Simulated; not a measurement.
## Preparing La2O3 (P-3m1) as a host crystal

Aim: the runs on the perfect crystal La2O3 (P-3m1) that a defect calculation needs first.

Main program and level: unnamed code; plane-wave PAW DFT, PBEsol; single point of the host's primitive cell on a dense mesh; PAW set soft_1, in the first sound run; inputs show where later runs differ.

### Step 1. Starting point

It takes space group P-3m1 (No. 164, trigonal). The conventional cell has a = 3.789 Å, b = 3.789 Å, c = 5.860 Å, α = 90.00°, β = 90.00°, γ = 120.00°. Nearest to La lie 7 O at 2.28 to 2.62 Å. Nearest to O lie 4 La at 2.28 to 2.35 Å. Nearest to O lie 6 La at 2.62 Å. Farther neighbours and most contacts between anions are not listed.

### Step 2. Primitive cell on a dense mesh

A dense mesh gives the host's converged energy, against which the supercell's sampling is tested.

The input, dense/input.yaml:

```yaml
crystal:
  lattice:
    - [3.7890185371, -2.78e-08, 0.0]
    - [-1.8945092444, 3.2813863224, 0.0]
    - [0.0, 0.0, 5.8597915552]
  atoms:
    - { symbol: La, position: [0.6666666667, 0.3333333333, 0.7546200505] }
    - { symbol: La, position: [0.3333333333, 0.6666666667, 0.2453799495] }
    - { symbol: O, position: [0.6666666667, 0.3333333333, 0.3539966585] }
    - { symbol: O, position: [0.3333333333, 0.6666666667, 0.6460033415] }
    - { symbol: O, position: [0.0, 0.0, 0.0] }
basis:
  ecutwfc: 420
  xc_grid: 2
hamiltonian:
  xc: pbesol
  pseudopotentials: { kind: paw, paw: { folder: soft_1 }, xc_functional: pbe }
kpoints:
  mp_grid: { grid: [8, 8, 5] }
scf:
  occupations: { method: fermi_dirac, width: 0.01 }
  max_iter: 80
```

Run with:

```bash
$ dft run input.yaml --threads 4 --pin off --max-ram 15073MiB --backend cpu --events-out ev --progress --plain --runs-dir out
```

Numbers of over 12 decimals in the logs are rounded to 6 here.

Log:

```text
Engine: dft, aarch64-unknown-linux-gnu
Pseudopotentials: kind: paw
Pseudopotential: La, paw, valence charge 11, recommended cutoff 420 eV (normal), soft_1/La.paw
Pseudopotential: O, paw, valence charge 6, recommended cutoff 420 eV (normal), soft_1/O.paw
Functional definition: PBEsol
  exchange = pbesol_x
  correlation = pbesol_c
Crystal: 5 atoms, lattice volume = 72.856 Å³
Basis set: ecut = 420 eV, 1435 PW (Γ), exchange–correlation on 54×54×80 points (8 copies of the dense FFT grid, shifted against one another)
Bands: 25, of which v1, the nominal top of the filled ones, is band 20 counted from 1 (19 counted from 0)
Symmetry: 12 space group operations
Space group: P-3m1 (ITA 164), of the structure as read, at distance tolerance 4.2e-5 Å
k-points: 40 of 320
Non-local potential: La, projectors of the file, l = 0: 3, l = 1: 2, l = 2: 2, l = 3: 3
Non-local potential: O, projectors of the file, l = 0: 2, l = 1: 2, l = 2: 1
PAW form: soft (Blöchl's): semilocal exchange-correlation on the pseudo side does not see the compensation charge
PAW frozen core: La, regenerated for the run's functional, and the local potential with it (the file was generated under x = pbe(κ = 0.804, μ = 0.219515), c = pbe(β = 0.066725))
PAW frozen core: O, regenerated for the run's functional, and the local potential with it (the file was generated under x = pbe(κ = 0.804, μ = 0.219515), c = pbe(β = 0.066725))
PAW one-centre angular grid: La, 590 points (default); XC on 64 Gauss nodes
PAW one-centre angular grid: O, 110 points (default); XC on 64 Gauss nodes
Initial density: superposition of atomic densities (chi_scale 0.1, normalization cell, long waves kept (reshape's long-wave potential 0.02 eV rms))
Initial wavefunctions: pseudopotential atomic-orbital guess
Functional: x = pbesol(κ = 0.804, μ = 0.123457), c = pbesol(β = 0.046)
SCF iter   1: F=—  HF=-14015.330611 eV  |F-HF|=—  |Δ(HF+E_count)|=         —  Δρ=6.65e-2  dr2=2.99e0  ethr=3.10e-3  ⟨swp⟩=5.1  Hψ=4392  notcnv=0
preconditioner: auto → Resta (q_TF=auto, 2.469 Å⁻¹)  ε∞=5.7  [insulator: Δε(μ)=3.108 eV  Ē_g=12.095 eV  σ=0.010 eV  W_gap=1.00  n_scr=22 (ndim 8)  ℏωp=26.1 eV  f_vac=0.000  D(μ)=0.00/eV (n_scr^D=0)  ε∞_Penn≈5.7]
SCF iter   2: F=—  HF=-14014.890854 eV  |F-HF|=—  |Δ(HF+E_count)|=   4.40e-1  Δρ=3.02e-2  dr2=8.27e-1  ethr=3.10e-3  ⟨swp⟩=5.0  Hψ=2569  notcnv=0  defer=41
SCF iter   3: F=—  HF=-14014.819413 eV  |F-HF|=—  |Δ(HF+E_count)|=   7.14e-2  Δρ=1.61e-2  dr2=2.44e-1  ethr=2.07e-3  ⟨swp⟩=2.5  Hψ=1569  notcnv=0  defer=40
SCF iter   4: F=—  HF=-14014.809163 eV  |F-HF|=—  |Δ(HF+E_count)|=   1.02e-2  Δρ=6.53e-3  dr2=4.28e-2  ethr=6.10e-4  ⟨swp⟩=3.7  Hψ=1519  notcnv=0  defer=41
SCF iter   5: F=—  HF=-14014.808307 eV  |F-HF|=—  |Δ(HF+E_count)|=   8.56e-4  Δρ=3.37e-3  dr2=8.86e-3  ethr=1.07e-4  ⟨swp⟩=5.3  Hψ=2246  notcnv=0  defer=41
SCF iter   6: F=—  HF=-14014.807841 eV  |F-HF|=—  |Δ(HF+E_count)|=   4.66e-4  Δρ=8.46e-4  dr2=6.15e-4  ethr=2.21e-5  ⟨swp⟩=3.6  Hψ=1642  notcnv=0  defer=1
automatic band count: iteration 6 solves 24 bands in place of 25: the levels show a gap, and the empty bands left out lie too high to hold charge; the band table lists the bands solved (type scf.n_extra_bands for more)
SCF iter   7: F=—  HF=-14014.808411 eV  |F-HF|=—  |Δ(HF+E_count)|=   5.70e-4  Δρ=1.87e-4  dr2=2.73e-5  ethr=1.54e-6  ⟨swp⟩=3.8  Hψ=1960  notcnv=0  defer=1
SCF iter   8: F=—  HF=-14014.808437 eV  |F-HF|=—  |Δ(HF+E_count)|=   2.67e-5  Δρ=4.99e-5  dr2=1.93e-6  ethr=6.82e-8  ⟨swp⟩=2.0  Hψ=1732  notcnv=0
SCF iter   9: F=-14014.808438 eV  HF=-14014.808438 eV  |F-HF|=1.14e-8  |Δ(HF+E_count)|=   1.05e-6  Δρ=7.68e-6  dr2=5.45e-8  ethr=2.50e-10  ⟨swp⟩=1.8  Hψ=3079  notcnv=0
SCF 1 converged in 9 iterations: F = -14014.808438 eV  dr2 = 5.45e-8
  greatest PAW one-centre occupation: 0.971 electrons in one spin orbital (limit 2), on the La atom at site 1 (counted from 0), in its partial waves of l = 0
SCF converged after 9 iterations
Free energy (F): -14014.808438 eV
Harris-Foulkes:  -14014.808438 eV  (|F-HF|=1.14e-8)
Internal energy: -14014.808438 eV  (E = F + TS)
E sigma→0 (E₀):  -14014.808438 eV
Fermi energy:    13.098484 eV
--- Per-component energies (eV) ---
  E_band       = 52.453691
  E_kinetic    = 893.770387
  E_local      = -1357.366064  (includes V_loc(G=0)·N_el)
  E_nonlocal   = 335.495786
  E_hartree    = 515.732337
  E_xc         = -503.546347
  E_vxc        = -571.689138  (∫ρ·V_xc dr)
  E_paw        = -11129.355241  (= ΣΔE_a)
  E_vpaw       = -279.223041  (= ΣTr[D̂ρ^β])
  E_aug_tail   = 0.002282  (compensation charges beyond the density's cutoff)
  E_ewald      = -2769.985514
  E_core_change = 0.443936  (= ΣΔE_core)
  E_smearing   = -0.000000  (= −TS)
  E_closure    = 0.000000  (closes the sum)
  Σ components = -14014.808438   (vs F -14014.808438, Δ=0.00e0)
```

Wall time 1.2 s (4 threads of Arm Neoverse V2, shared host); peak memory 0.4 GiB; 4.2 s of CPU time.

In the SCF lines HF is the Harris–Foulkes energy and dr2 the Hartree energy of the density residual, in eV; the loop may stop once dr2 is under the threshold and the program's other checks hold. Hψ counts applications of the Hamiltonian.

### Step 3. Self-consistent run

This step: plane-wave PAW DFT, PBEsol; single point of the defect-free supercell, a test of its k-points; PAW set soft_1.

System of this step: La2O3 (P-3m1). The cell holds 90 atoms: 36 La and 54 O. Its edges and angles: a = 11.367 Å, b = 11.367 Å, c = 11.720 Å, α = 90.0°, β = 90.0°, γ = 120.0°.

The input, pristine.sampling/input.yaml:

```yaml
crystal:
  lattice:
    - [11.3670556112, -8.35e-08, 0.0]
    - [-5.6835277333, 9.8441589673, 0.0]
    - [0.0, 0.0, 11.7195831104]
  atoms:
    - { symbol: La, position: [0.2222222222, 0.1111111111, 0.3773100252] }
    - { symbol: La, position: [0.1111111111, 0.2222222222, 0.1226899748] }
    - { symbol: O, position: [0.2222222222, 0.1111111111, 0.1769983292] }
    - { symbol: O, position: [0.1111111111, 0.2222222222, 0.3230016708] }
    - { symbol: O, position: [0.0, 0.0, 0.0] }
    - { symbol: La, position: [0.2222222222, 0.1111111111, 0.8773100252] }
    - { symbol: La, position: [0.1111111111, 0.2222222222, 0.6226899748] }
    - { symbol: O, position: [0.2222222222, 0.1111111111, 0.6769983292] }
    - { symbol: O, position: [0.1111111111, 0.2222222222, 0.8230016708] }
    - { symbol: O, position: [0.0, 0.0, 0.5] }
    - { symbol: La, position: [0.2222222222, 0.4444444444, 0.3773100252] }
    - { symbol: La, position: [0.1111111111, 0.5555555556, 0.1226899748] }
    - { symbol: O, position: [0.2222222222, 0.4444444444, 0.1769983292] }
    - { symbol: O, position: [0.1111111111, 0.5555555556, 0.3230016708] }
    - { symbol: O, position: [0.0, 0.3333333333, 0.0] }
    - { symbol: La, position: [0.2222222222, 0.4444444444, 0.8773100252] }
    - { symbol: La, position: [0.1111111111, 0.5555555556, 0.6226899748] }
    - { symbol: O, position: [0.2222222222, 0.4444444444, 0.6769983292] }
    - { symbol: O, position: [0.1111111111, 0.5555555556, 0.8230016708] }
    - { symbol: O, position: [0.0, 0.3333333333, 0.5] }
    - { symbol: La, position: [0.2222222222, 0.7777777778, 0.3773100252] }
    - { symbol: La, position: [0.1111111111, 0.8888888889, 0.1226899748] }
    - { symbol: O, position: [0.2222222222, 0.7777777778, 0.1769983292] }
    - { symbol: O, position: [0.1111111111, 0.8888888889, 0.3230016708] }
    - { symbol: O, position: [0.0, 0.6666666667, 0.0] }
    - { symbol: La, position: [0.2222222222, 0.7777777778, 0.8773100252] }
    - { symbol: La, position: [0.1111111111, 0.8888888889, 0.6226899748] }
    - { symbol: O, position: [0.2222222222, 0.7777777778, 0.6769983292] }
    - { symbol: O, position: [0.1111111111, 0.8888888889, 0.8230016708] }
    - { symbol: O, position: [0.0, 0.6666666667, 0.5] }
    - { symbol: La, position: [0.5555555556, 0.1111111111, 0.3773100252] }
    - { symbol: La, position: [0.4444444444, 0.2222222222, 0.1226899748] }
    - { symbol: O, position: [0.5555555556, 0.1111111111, 0.1769983292] }
    - { symbol: O, position: [0.4444444444, 0.2222222222, 0.3230016708] }
    - { symbol: O, position: [0.3333333333, 0.0, 0.0] }
    - { symbol: La, position: [0.5555555556, 0.1111111111, 0.8773100252] }
    - { symbol: La, position: [0.4444444444, 0.2222222222, 0.6226899748] }
    - { symbol: O, position: [0.5555555556, 0.1111111111, 0.6769983292] }
    - { symbol: O, position: [0.4444444444, 0.2222222222, 0.8230016708] }
    - { symbol: O, position: [0.3333333333, 0.0, 0.5] }
    - { symbol: La, position: [0.5555555556, 0.4444444444, 0.3773100252] }
    - { symbol: La, position: [0.4444444444, 0.5555555556, 0.1226899748] }
    - { symbol: O, position: [0.5555555556, 0.4444444444, 0.1769983292] }
    - { symbol: O, position: [0.4444444444, 0.5555555556, 0.3230016708] }
    - { symbol: O, position: [0.3333333333, 0.3333333333, 0.0] }
    - { symbol: La, position: [0.5555555556, 0.4444444444, 0.8773100252] }
    - { symbol: La, position: [0.4444444444, 0.5555555556, 0.6226899748] }
    - { symbol: O, position: [0.5555555556, 0.4444444444, 0.6769983292] }
    - { symbol: O, position: [0.4444444444, 0.5555555556, 0.8230016708] }
    - { symbol: O, position: [0.3333333333, 0.3333333333, 0.5] }
    - { symbol: La, position: [0.5555555556, 0.7777777778, 0.3773100252] }
    - { symbol: La, position: [0.4444444444, 0.8888888889, 0.1226899748] }
    - { symbol: O, position: [0.5555555556, 0.7777777778, 0.1769983292] }
    - { symbol: O, position: [0.4444444444, 0.8888888889, 0.3230016708] }
    - { symbol: O, position: [0.3333333333, 0.6666666667, 0.0] }
    - { symbol: La, position: [0.5555555556, 0.7777777778, 0.8773100252] }
    - { symbol: La, position: [0.4444444444, 0.8888888889, 0.6226899748] }
    - { symbol: O, position: [0.5555555556, 0.7777777778, 0.6769983292] }
    - { symbol: O, position: [0.4444444444, 0.8888888889, 0.8230016708] }
    - { symbol: O, position: [0.3333333333, 0.6666666667, 0.5] }
    - { symbol: La, position: [0.8888888889, 0.1111111111, 0.3773100252] }
    - { symbol: La, position: [0.7777777778, 0.2222222222, 0.1226899748] }
    - { symbol: O, position: [0.8888888889, 0.1111111111, 0.1769983292] }
    - { symbol: O, position: [0.7777777778, 0.2222222222, 0.3230016708] }
    - { symbol: O, position: [0.6666666667, 0.0, 0.0] }
    - { symbol: La, position: [0.8888888889, 0.1111111111, 0.8773100252] }
    - { symbol: La, position: [0.7777777778, 0.2222222222, 0.6226899748] }
    - { symbol: O, position: [0.8888888889, 0.1111111111, 0.6769983292] }
    - { symbol: O, position: [0.7777777778, 0.2222222222, 0.8230016708] }
    - { symbol: O, position: [0.6666666667, 0.0, 0.5] }
    - { symbol: La, position: [0.8888888889, 0.4444444444, 0.3773100252] }
    - { symbol: La, position: [0.7777777778, 0.5555555556, 0.1226899748] }
    - { symbol: O, position: [0.8888888889, 0.4444444444, 0.1769983292] }
    - { symbol: O, position: [0.7777777778, 0.5555555556, 0.3230016708] }
    - { symbol: O, position: [0.6666666667, 0.3333333333, 0.0] }
    - { symbol: La, position: [0.8888888889, 0.4444444444, 0.8773100252] }
    - { symbol: La, position: [0.7777777778, 0.5555555556, 0.6226899748] }
    - { symbol: O, position: [0.8888888889, 0.4444444444, 0.6769983292] }
    - { symbol: O, position: [0.7777777778, 0.5555555556, 0.8230016708] }
    - { symbol: O, position: [0.6666666667, 0.3333333333, 0.5] }
    - { symbol: La, position: [0.8888888889, 0.7777777778, 0.3773100252] }
    - { symbol: La, position: [0.7777777778, 0.8888888889, 0.1226899748] }
    - { symbol: O, position: [0.8888888889, 0.7777777778, 0.1769983292] }
    - { symbol: O, position: [0.7777777778, 0.8888888889, 0.3230016708] }
    - { symbol: O, position: [0.6666666667, 0.6666666667, 0.0] }
    - { symbol: La, position: [0.8888888889, 0.7777777778, 0.8773100252] }
    - { symbol: La, position: [0.7777777778, 0.8888888889, 0.6226899748] }
    - { symbol: O, position: [0.8888888889, 0.7777777778, 0.6769983292] }
    - { symbol: O, position: [0.7777777778, 0.8888888889, 0.8230016708] }
    - { symbol: O, position: [0.6666666667, 0.6666666667, 0.5] }
basis:
  ecutwfc: 420
  xc_grid: 2
hamiltonian:
  xc: pbesol
  pseudopotentials: { kind: paw, paw: { folder: soft_1 }, xc_functional: pbe }
kpoints:
  mp_grid: { grid: [1, 1, 1], shift: [0.25, 0.25, 0.25] }
scf:
  occupations: { method: fermi_dirac, width: 0.01 }
  max_iter: 80
```

Log:

```text
[...]
Crystal: 90 atoms, lattice volume = 1311.411 Å³
Basis set: ecut = 420 eV, 25545 PW (Γ), exchange–correlation on 160×160×160 points (8 copies of the dense FFT grid, shifted against one another)
Bands: 450, of which v1, the nominal top of the filled ones, is band 360 counted from 1 (359 counted from 0)
Symmetry: 36 space group operations
k-points: 1
[...]
SCF iter   1: F=—  HF=-252275.891084 eV  |F-HF|=—  |Δ(HF+E_count)|=         —  Δρ=6.65e-2  dr2=5.38e1  ethr=3.10e-3  ⟨swp⟩=5.0  Hψ=1922  notcnv=0
[...]
SCF iter  10: F=-252266.494441 eV  HF=-252266.494441 eV  |F-HF|=1.46e-8  |Δ(HF+E_count)|=   3.44e-7  Δρ=1.93e-6  dr2=5.33e-8  ethr=1.39e-10  ⟨swp⟩=3.0  Hψ=783  notcnv=0
SCF 1 converged in 10 iterations: F = -252266.494441 eV  dr2 = 5.33e-8
[...]
SCF converged after 10 iterations
Free energy (F): -252266.494441 eV
[...]
Internal energy: -252266.494441 eV  (E = F + TS)
E sigma→0 (E₀):  -252266.494441 eV
Fermi energy:    13.151230 eV
[...]
```

Elapsed: 15 s, on 4 threads; peak memory 3.5 GiB.

Numbers from this step:

| Property | Result |
| --- | --- |
| energy over dense mesh | 6.38e-4 eV/atom |

(Continued in part 2 of 3.)

[Logs are printed without paths, hosts, clocks, repeated set-up lines and the standing remarks that a program may print on its own settings, such as how far it seeks lower states.]

[Hosts, paths, dates, database ids (printed as entryN), source tags and the programs' standing remarks are cut or masked in the printed files.]

[Runs of the host that timed out are not shown.]

[For some hosts the program warned that the k-mesh of the response run may be too coarse for force constants and the static dielectric constant; such warnings are not always shown.]
